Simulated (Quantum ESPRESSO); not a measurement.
# AlP (F-43m): functionals and potentials for phonons, part 3 of 4

Wanted: the same phonon run on AlP (F-43m) at several levels.

Quantum ESPRESSO 7.5; DFT LDA, scalar-relativistic, plane waves, PseudoDojo norm-conserving pseudopotentials.

So far, highest optical zone-centre mode (no LO-TO term) (cm⁻¹): step 6 (modes with the sum rule) 441.

The database entry behind the starting cell differs from later determinations by our own check (0.1 to 0.3 % short, probably kX units), so it need not match the best structure at ambient conditions.

## 9. Self-consistent run for the response, PBE, PseudoDojo NC

Level of this step: DFT PBE, scalar-relativistic, plane waves, PseudoDojo norm-conserving pseudopotentials (Quantum ESPRESSO).

scf.in reads:

```
&CONTROL
  calculation = 'scf'
  prefix      = 'x'
  outdir      = './tmp'
  pseudo_dir  = './pseudo'
  tprnfor     = .true.
  tstress     = .true.
/
&SYSTEM
  ibrav       = 0
  nat         = 2
  ntyp        = 2
  ecutwfc     = 44.0
  occupations = 'fixed'
  nbnd        = 6
/
&ELECTRONS
  conv_thr         = 1.0d-12
  mixing_beta      = 0.7
  electron_maxstep = 100
/
ATOMIC_SPECIES
 Al     26.9815  Al.upf
 P      30.9738  P.upf
CELL_PARAMETERS angstrom
     0.000000000    2.753201468    2.753201468
     2.753201468    0.000000000    2.753201468
     2.753201468    2.753201468    0.000000000
ATOMIC_POSITIONS crystal
 Al     0.000000000   0.000000000   0.000000000
 P      0.250000000   0.250000000   0.250000000
K_POINTS automatic
 8 8 8 0 0 0
```

Command:

```sh
OMP_NUM_THREADS=1 mpirun -n 4 pw.x -nk 4 -in scf.in > scf.out
```

The log of the run:

```text
[banners, grids, parts of the stress and lines that vanish by symmetry left out]
[banner, memory and clock lines left out]
Program PWSCF v.7.5

[...]
kinetic-energy cutoff     =      44.0000  Ry
     charge density cutoff     =     176.0000  Ry
     scf convergence threshold =      1.0E-12
[...]
Exchange-correlation= PBE
                           (   1   4   3   4   0   0   0)
[...]
24 Sym. Ops. (no inversion) found
[...]
number of k points=    29
[...]
End of self-consistent calculation
[...]
highest occupied, lowest unoccupied level (ev):     4.7915    6.4165
!    total energy              =     -18.57755176 Ry
[...]
convergence has been achieved in  13 iterations
[...]
atom    1 type  1   force =     0.00000000    0.00000000   -0.00000000
     atom    2 type  2   force =     0.00000000    0.00000000   -0.00000000
     Total force =     0.000000     Total SCF correction =     0.000000
[...]
total   stress  (Ry/bohr**3)                   (kbar)     P=        0.05
[...]
XML data file, charge density, pseudopotentials, collected wavefunctions
```

Wall time 7.2 s (4 MPI ranks of Intel Xeon at 2.50GHz (Skylake/Cascade Lake), shared host).

This step gave:

| Quantity | Value |
| --- | --- |
| pressure | 0.005 GPa |

## 10. Zone-centre response, PBE, PseudoDojo NC

It starts from a fresh copy of the ground state of step 9.

ph.in reads:

```
phonons
&INPUTPH
  prefix = 'x'
  outdir = './tmp'
  fildyn = 'g.dyn'
  tr2_ph = 1.0d-18
  epsil  = .true.
/
0.000000000000 0.000000000000 0.000000000000
```

Command:

```sh
OMP_NUM_THREADS=1 mpirun -n 4 ph.x -nk 4 -in ph.in > ph.out
```

The log of the run:

```text
[banners, grids, parts of the stress and lines that vanish by symmetry left out]
[banner, memory and clock lines left out]
Program PHONON v.7.5

[...]
Exchange-correlation= PBE
                           (   1   4   3   4   0   0   0)
[...]
kinetic-energy cut-off    =      44.0000  Ry
     charge density cut-off    =     176.0000  Ry
     convergence threshold     =      1.0E-18
[...]
Exchange-correlation= PBE
                           (   1   4   3   4   0   0   0)
[...]
q = (   0.0000000   0.0000000   0.0000000 )
     25 Sym.Ops. (with q -> -q+G )
     G cutoff =  241.3552  (  11017 G-vectors)     FFT grid: ( 32, 32, 32)
     number of k points=    29
[...]
Mode symmetry, T_d (-43m)  point group:
[...]
Dielectric constant
[...]
End of electric fields calculation
          Dielectric constant in cartesian axis
          (       8.330953269      -0.000000000       0.000000000 )
[...]
Ey  (        0.00000        2.21827       -0.00000 )
      Ez  (       -0.00000       -0.00000        2.21827 )
           atom    2  P     Mean Z*:       -2.26162
      Ex  (       -2.26162       -0.00000       -0.00000 )
      Ey  (       -0.00000       -2.26162        0.00000 )
      Ez  (       -0.00000        0.00000       -2.26162 )
          Effective charges Sum: Mean:       -0.04335
[...]
Effective charges (d Force / dE) in cartesian axis with asr applied:
           atom    1  Al    Mean Z*:        2.23995
[...]
atom    2  P     Mean Z*:       -2.23995
[...]
q = (    0.000000000   0.000000000   0.000000000 )
[...]
freq (    1) =       0.081200 [THz] =       2.708556 [cm-1]
     freq (    2) =       0.081200 [THz] =       2.708556 [cm-1]
     freq (    3) =       0.081200 [THz] =       2.708556 [cm-1]
     freq (    4) =      12.842334 [THz] =     428.374158 [cm-1]
     freq (    5) =      12.842334 [THz] =     428.374158 [cm-1]
     freq (    6) =      12.842334 [THz] =     428.374158 [cm-1]
[...]
Mode symmetry, T_d (-43m)  point group:
     freq (   1-   3) =          2.7  [cm-1]   --> T_2  G_15 P_4   I+R
     freq (   4-   6) =        428.4  [cm-1]   --> T_2  G_15 P_4   I+R
```

Run time: 40 s. Hardware: 4 MPI ranks; 2.2 min of CPU time.

Read from the output:

| Item | Value |
| --- | --- |
| miss of the charge sum rule | 0.04335 e |
| largest acoustic frequency at the zone centre before the sum rule | 2.71 cm⁻¹ |
| highest optical zone-centre mode (no LO-TO term) | 428.4 cm⁻¹ |
| lowest optical zone-centre mode | 428.4 cm⁻¹ |
| mean high-frequency dielectric constant | 8.331 |
| largest Born charge in size (third of the trace) | 2.262 e |

Born charge (rows field, columns displacement), before the sum rule (e), principal values of the symmetric part by kind of site:

| atom | atoms with these values | low | middle | high | mean |
| --- | --- | --- | --- | --- | --- |
| Al1 | 1 | 2.22 | 2.22 | 2.22 | 2.22 |
| P2 | 1 | -2.26 | -2.26 | -2.26 | -2.26 |

In full for Al1:

```
2.22 0.00 0.00
0.00 2.22 0.00
0.00 0.00 2.22
```

The acoustic modes at Γ come out as far as 2.7 cm⁻¹ from zero, where they should vanish, a small numerical error; the Born charges miss their sum rule by 0.043 e, which is fair.

## 11. Modes with the sum rule, PBE, PseudoDojo NC

dynmat.in reads:

```
&INPUT
  fildyn = 'g.dyn'
  asr    = 'simple'
  fileig = 'dynmat.eig'
  lperm  = .true.
/
```

Command:

```sh
dynmat.x -in dynmat.in > dynmat.out
```

The log of the run:

```text
[banners, grids, parts of the stress and lines that vanish by symmetry left out]
[banner, memory and clock lines left out]
Program DYNMAT v.7.5

     Reading Dynamical Matrix from file g.dyn
     ...Force constants read
     ...epsilon and Z* read
     A direction for q was not specified:TO-LO splitting will be absent

     Polarizability (A^3 units)
     multiply by 0.290389 for Clausius-Mossotti correction
        24.349753   -0.000000   -0.000000
        -0.000000   24.349753    0.000000
[...]
IR activities are in (D/A)^2/amu units

# mode   [cm-1]    [THz]      IR
    1     -0.00   -0.0000    0.0000
    2     -0.00   -0.0000    0.0000
    3      0.00    0.0000    0.0000
    4    428.37   12.8421    8.0274
    5    428.37   12.8421    8.0274
    6    428.37   12.8421    8.0274

Electronic dielectric permittivity tensor (relative, adimensional)
[...]
... with zone-center polar mode contributions
[...]
0.000000   10.566350    0.000000
        -0.000000    0.000000   10.566350
```

It took 0.97 s on 1 thread.

This step gave:

```
mean static dielectric constant : 10.57
```

Unit eigenvectors of the mass-weighted matrix after the sum rule; no LO-TO term. The modes at Γ (shares of kinetic energy by element, %):

| mode | frequency (cm⁻¹) | symmetry | Al % | P % |
| --- | --- | --- | --- | --- |
| 1 | 0.0 | acoustic | 47 | 53 |
| 2 | 0.0 | acoustic | 47 | 53 |
| 3 | 0.0 | acoustic | 47 | 53 |
| 4 | 428.4 | T2 | 53 | 47 |
| 5 | 428.4 | T2 | 53 | 47 |
| 6 | 428.4 | T2 | 53 | 47 |

With PBE and PseudoDojo NC the highest optical mode lies at 428 cm⁻¹, -2.9 % from the first level, in a cell 4.5 % larger.

## 12. A frozen mode, PBE, PseudoDojo NC

The atoms are moved along one mode, by 0.015 Å at most in any Cartesian component, and the restoring forces give its frequency without the response code: a check of the response kernel of this functional.

frozen.in reads:

```
&CONTROL
  calculation = 'scf'
  prefix      = 'x'
  outdir      = './tmp'
  pseudo_dir  = './pseudo'
  tprnfor     = .true.
/
&SYSTEM
  ibrav       = 0
  nat         = 2
  ntyp        = 2
  ecutwfc     = 44.0
  occupations = 'fixed'
  nbnd        = 6
/
&ELECTRONS
  conv_thr         = 1.0d-11
  mixing_beta      = 0.7
  electron_maxstep = 100
/
ATOMIC_SPECIES
 Al     26.9815  Al.upf
 P      30.9738  P.upf
CELL_PARAMETERS angstrom
     0.000000000    2.753201468    2.753201468
     2.753201468    0.000000000    2.753201468
     2.753201468    2.753201468    0.000000000
ATOMIC_POSITIONS crystal
 Al     0.002724101  -0.002724101   0.002724101
 P      0.247627219   0.252372781   0.247627219
K_POINTS automatic
 8 8 8 0 0 0
```

Command:

```sh
OMP_NUM_THREADS=1 mpirun -n 4 pw.x -nk 4 -in frozen.in > frozen.out
```

The log of the run:

```text
[banners, grids, parts of the stress and lines that vanish by symmetry left out]
[banner, memory and clock lines left out]
Program PWSCF v.7.5

     Message from routine setup:
     using ibrav=0 with symmetry is DISCOURAGED, use correct ibrav instead

     G-vector sticks info

     bravais-lattice index     =            0
     lattice parameter (alat)  =       7.3579  a.u.
     unit-cell volume          =     281.6700 (a.u.)^3
     number of atoms/cell      =            2
     number of atomic types    =            2
     number of electrons       =         8.00
     number of Kohn-Sham states=            6
     kinetic-energy cutoff     =      44.0000  Ry
     charge density cutoff     =     176.0000  Ry
     scf convergence threshold =      1.0E-11
     mixing beta               =       0.7000
     number of iterations used =            8  plain     mixing
     Exchange-correlation= PBE
                           (   1   4   3   4   0   0   0)

     celldm(1)=   7.357866  celldm(2)=   0.000000  celldm(3)=   0.000000
     celldm(4)=   0.000000  celldm(5)=   0.000000  celldm(6)=   0.000000

     crystal axes: (cart. coord. in units of alat)
               a(1) = (   0.000000   0.707107   0.707107 )
               a(2) = (   0.707107   0.000000   0.707107 )
               a(3) = (   0.707107   0.707107   0.000000 )

     reciprocal axes: (cart. coord. in units 2 pi/alat)
               b(1) = ( -0.707107  0.707107  0.707107 )
               b(2) = (  0.707107 -0.707107  0.707107 )
               b(3) = (  0.707107  0.707107 -0.707107 )

     PseudoPot. # 1 for Al read from file:
     ./pseudo/Al.upf
     Pseudo is Norm-conserving + core correction, Zval =  3.0
     Using radial grid of 1876 points,  6 beta functions with:
                l(1) =   0
                l(2) =   0
                l(3) =   1
                l(4) =   1
                l(5) =   2
                l(6) =   2

     PseudoPot. # 2 for P  read from file:
     ./pseudo/P.upf
     Pseudo is Norm-conserving + core correction, Zval =  5.0
     Using radial grid of 1298 points,  6 beta functions with:
                l(1) =   0
                l(2) =   0
                l(3) =   1
                l(4) =   1
                l(5) =   2
                l(6) =   2

     atomic species   valence    mass     pseudopotential
     Al                3.00    26.98150     Al( 1.00)
     P                 5.00    30.97380     P ( 1.00)

      4 Sym. Ops. (no inversion) found

   Cartesian axes

     site n.     atom                  positions (alat units)
         1        Al     tau(   1) = (   0.0000000   0.0038525   0.0000000  )
         2        P      tau(   2) = (   0.3535534   0.3501978   0.3535534  )

     number of k points=    95
                       cart. coord. in units 2pi/alat
        k(    1) = (   0.0000000   0.0000000   0.0000000), wk =   0.0039062
        k(    2) = (   0.0883883   0.0883883  -0.0883883), wk =   0.0156250
        k(    3) = (   0.1767767   0.1767767  -0.1767767), wk =   0.0156250
        [... further k-points left out ...]

     Dense  grid:    11017 G-vectors     FFT dimensions: (  32,  32,  32)

     Initial potential from superposition of free atoms

     starting charge       7.9974, renormalised to       8.0000
     Starting wfcs are    8 randomized atomic wfcs

     per-process dynamical memory:    14.8 Mb

     Self-consistent Calculation

     iteration #  1     ecut=    44.00 Ry     beta= 0.70
     Davidson diagonalization with overlap
     ethr =  1.00E-02,  avg # of iterations =  3.9

     total energy              =     -18.55404217 Ry
     estimated scf accuracy    <       0.09030606 Ry

     iteration #  2     ecut=    44.00 Ry     beta= 0.70
     Davidson diagonalization with overlap
     ethr =  1.13E-03,  avg # of iterations =  2.0

     total energy              =     -18.57543012 Ry
     estimated scf accuracy    <       0.01221848 Ry

     iteration #  3     ecut=    44.00 Ry     beta= 0.70
     Davidson diagonalization with overlap
     ethr =  1.53E-04,  avg # of iterations =  3.8

     total energy              =     -18.57711237 Ry
     estimated scf accuracy    <       0.00059103 Ry

     iteration #  4     ecut=    44.00 Ry     beta= 0.70
     Davidson diagonalization with overlap
     c_bands:  1 eigenvalues not converged
     c_bands:  1 eigenvalues not converged
     ethr =  7.39E-06,  avg # of iterations =  5.9

     total energy              =     -18.57724268 Ry
     estimated scf accuracy    <       0.00012559 Ry

     iteration #  5     ecut=    44.00 Ry     beta= 0.70
     Davidson diagonalization with overlap
     ethr =  1.57E-06,  avg # of iterations =  3.3

     total energy              =     -18.57726928 Ry
     estimated scf accuracy    <       0.00000033 Ry

     iteration #  6     ecut=    44.00 Ry     beta= 0.70
     Davidson diagonalization with overlap
     ethr =  4.16E-09,  avg # of iterations =  6.0

     total energy              =     -18.57726960 Ry
     estimated scf accuracy    <       0.00000271 Ry

     iteration #  7     ecut=    44.00 Ry     beta= 0.70
     Davidson diagonalization with overlap
     ethr =  4.16E-09,  avg # of iterations =  3.2

     total energy              =     -18.57727017 Ry
     estimated scf accuracy    <       0.00000002 Ry

     iteration #  8     ecut=    44.00 Ry     beta= 0.70
     Davidson diagonalization with overlap
     ethr =  2.47E-10,  avg # of iterations =  2.0

     total energy              =     -18.57727018 Ry
     estimated scf accuracy    <          5.7E-10 Ry

     iteration #  9     ecut=    44.00 Ry     beta= 0.70
     Davidson diagonalization with overlap
     ethr =  7.13E-12,  avg # of iterations =  3.4

     total energy              =     -18.57727018 Ry
     estimated scf accuracy    <          4.9E-11 Ry

     iteration # 10     ecut=    44.00 Ry     beta= 0.70
     Davidson diagonalization with overlap
     ethr =  6.06E-13,  avg # of iterations =  2.3

     total energy              =     -18.57727018 Ry
     estimated scf accuracy    <          3.1E-11 Ry

     iteration # 11     ecut=    44.00 Ry     beta= 0.70
     Davidson diagonalization with overlap
     ethr =  3.84E-13,  avg # of iterations =  2.0

     End of self-consistent calculation

          k = 0.0000 0.0000 0.0000 (  1411 PWs)   bands (ev):

    -6.5736   4.7138   4.7925   4.8667   7.8610   9.2878

          k = 0.0884 0.0884-0.0884 (  1399 PWs)   bands (ev):

    -6.4071   3.6134   4.5725   4.6758   8.3302   9.5626

     [... levels at further k-points left out ...]

     highest occupied, lowest unoccupied level (ev):     4.8667    6.4130

!    total energy              =     -18.57727018 Ry
     estimated scf accuracy    <          1.1E-13 Ry

     The total energy is the sum of the following terms:
     one-electron contribution =       3.11203027 Ry
     hartree contribution      =       1.87909850 Ry
     xc contribution           =      -6.27607792 Ry
     ewald contribution        =     -17.29232103 Ry

     convergence has been achieved in  11 iterations

     Forces acting on atoms (cartesian axes, Ry/au):

     atom    1 type  1   force =    -0.00000000   -0.01061505    0.00000000
     atom    2 type  2   force =     0.00000000    0.01061505   -0.00000000

     Total force =     0.015012     Total SCF correction =     0.000000

     XML data file, charge density, pseudopotentials, collected wavefunctions
```

Elapsed: 11 s, on 4 MPI ranks; 37 s of CPU time.

Numbers from this step:

| Quantity | Value |
| --- | --- |
| gap on the k-mesh | 1.546 eV |
| frequency from the forces | 428.2 cm⁻¹ |
| frequency from linear response | 428.4 cm⁻¹ |

The forces give 428.2 cm⁻¹ against 428.4 cm⁻¹ from linear response after the sum rule.

## 13. Modes along a direction of q (0 0 1)

dynmat.in reads:

```
&INPUT
  fildyn = 'g.dyn'
  asr    = 'simple'
  fileig = 'dynmat.eig'
  q(1)   = 0.0
  q(2)   = 0.0
  q(3)   = 1.0
/
```

Command:

```sh
dynmat.x -in dynmat.in > dynmat.out
```

The log of the run:

```text
[banner, memory and clock lines left out]
Program DYNMAT v.7.5

     Reading Dynamical Matrix from file g.dyn
     ...Force constants read
     ...epsilon and Z* read

     Polarizability (A^3 units)
     multiply by 0.290389 for Clausius-Mossotti correction
        24.349753   -0.000000   -0.000000
        -0.000000   24.349753    0.000000
         0.000000    0.000000   24.349753

     IR activities are in (D/A)^2/amu units

# mode   [cm-1]    [THz]      IR
    1     -0.00   -0.0000    0.0000
    2      0.00    0.0000    0.0000
    3      0.00    0.0000    0.0000
    4    428.37   12.8421    8.0274
    5    428.37   12.8421    8.0274
    6    482.43   14.4628    8.0274
```

It took 0.84 s on 1 thread.

Read from the output:

| Item | Value |
| --- | --- |
| highest mode moved by the LO-TO term | 482.4 cm⁻¹ |

Zone-centre frequencies as printed; negative means imaginary. Modes:

| mode | frequency (cm⁻¹) |
| --- | --- |
| 1 | 0 |
| 2 | 0 |
| 3 | 0 |
| 4 | 428.4 |
| 5 | 428.4 |
| 6 | 482.4 |

The field moves one mode, from 428 to 482 cm⁻¹; the others stay.

## 14. Relaxing the cell and atoms, PBEsol, PseudoDojo NC

The potential files change with the level, under the same file names as before.

This step: DFT PBEsol, scalar-relativistic, plane waves, PseudoDojo norm-conserving pseudopotentials (Quantum ESPRESSO 7.5).

relax.in reads:

```
&CONTROL
  calculation   = 'vc-relax'
  prefix        = 'x'
  outdir        = './tmp'
  pseudo_dir    = './pseudo'
  tprnfor       = .true.
  tstress       = .true.
  forc_conv_thr = 2.0d-05
  etot_conv_thr = 1.0d-07
  nstep         = 40
/
&SYSTEM
  ibrav       = 0
  nat         = 2
  ntyp        = 2
  ecutwfc     = 53
  occupations = 'fixed'
  nbnd        = 6
/
&ELECTRONS
  conv_thr         = 1.0d-11
  mixing_beta      = 0.7
  electron_maxstep = 100
/
&IONS
/
&CELL
  press_conv_thr = 0.2
/
ATOMIC_SPECIES
 Al     26.9815  Al.upf
 P      30.9738  P.upf
CELL_PARAMETERS angstrom
     0.000000000    2.713277529    2.713277529
     2.713277529    0.000000000    2.713277529
     2.713277529    2.713277529    0.000000000
ATOMIC_POSITIONS crystal
 Al     0.000000000   0.000000000   0.000000000
 P      0.250000000   0.250000000   0.250000000
K_POINTS automatic
 8 8 8 0 0 0
```

Command:

```sh
OMP_NUM_THREADS=1 mpirun -n 4 pw.x -nk 4 -in relax.in > relax.out
```

The log of the run:

```text
[banners, grids, parts of the stress and lines that vanish by symmetry left out]
[banner, memory and clock lines left out]
Program PWSCF v.7.5

[...]
kinetic-energy cutoff     =      53.0000  Ry
     charge density cutoff     =     212.0000  Ry
     scf convergence threshold =      1.0E-11
[...]
energy convergence thresh.=      1.0E-07
     force convergence thresh. =      2.0E-05
     press convergence thresh. =      2.0E-01
     Exchange-correlation= PBESOL
                           (   1   4  10   8   0   0   0)
[...]
24 Sym. Ops. (no inversion) found
[...]
number of k points=    29
[...]
End of self-consistent calculation
[...]
highest occupied, lowest unoccupied level (ev):     5.1554    6.5541
!    total energy              =     -18.56629226 Ry
[...]
convergence has been achieved in  11 iterations
[...]
kinetic-energy cutoff     =      53.0000  Ry
     charge density cutoff     =     212.0000  Ry
     scf convergence threshold =      1.0E-13
[...]
press convergence thresh. =      2.0E-01
     Exchange-correlation= PBESOL
                           (   1   4  10   8   0   0   0)
[...]
24 Sym. Ops. (no inversion) found
[...]
number of k points=    29
[...]
c_bands:  1 eigenvalues not converged
[...]
End of self-consistent calculation
[...]
highest occupied, lowest unoccupied level (ev):     4.9304    6.3752
!    total energy              =     -18.56674385 Ry
[...]
convergence has been achieved in  12 iterations
[...]
atom    1 type  1   force =    -0.00000000    0.00000000   -0.00000000
     atom    2 type  2   force =     0.00000000    0.00000000    0.00000000
     Total force =     0.000000     Total SCF correction =     0.000000
[...]
total   stress  (Ry/bohr**3)                   (kbar)     P=        0.01
[...]
XML data file, charge density, pseudopotentials, collected wavefunctions
```

The job ended after 35 s (4 MPI ranks; 1.9 min of CPU time).

The steps of the relaxation:

| step | energy less that of the first step (eV) | largest force (eV/Å) | pressure (GPa) | volume (Å³) |
| --- | --- | --- | --- | --- |
| 1 | 0.0000 | 0.0000 | 2.12 | 39.95 |
| 2 | -0.0044 | 0.0000 | 1.11 | 40.38 |
| 3 | -0.0061 | 0.0000 | 0.06 | 40.86 |
| 4 | -0.0061 | 0.0000 | 0.00 | 40.89 |
| 5 | -0.0061 | 0.0000 | 0.00 | 40.89 |
| 6 | -0.0061 | 0.0000 | 0.00 | 40.89 |

| conventional cell, symmetrised | before | after | change |
| --- | --- | --- | --- |
| a (Å) | 5.427 | 5.469 | +0.8 % |
| b (Å) | 5.427 | 5.469 | +0.8 % |
| c (Å) | 5.427 | 5.469 | +0.8 % |
| volume (Å³/atom) | 19.97 | 20.45 | +2.4 % |

Final coordinates:

```xyz
2
Lattice="0.0000 2.7345 2.7345 2.7345 0.0000 2.7345 2.7345 2.7345 0.0000" Properties=species:S:1:pos:R:3 pbc="T T T"
Al    0.0000    0.0000    0.0000
P     1.3672    1.3672    1.3672
```

Read from the output:

| Item | Value |
| --- | --- |
| volume per atom | 20.45 Å³ |
| pressure | 0.001 GPa |
| gap on the k-mesh | 1.445 eV |

The volume changes by +2.4 % from the cell with which this run began.

(Part 3 of 4 ends here.)

[Host names and launcher messages were left out of these logs when they were recorded.]

[Logs are printed without paths, hosts, clocks, repeated set-up lines and the standing remarks that a program may print on its own settings, such as how far it seeks lower states.]

[Hosts, paths, dates, database ids (printed as entryN), source tags and the programs' standing remarks are cut or masked in the printed files.]
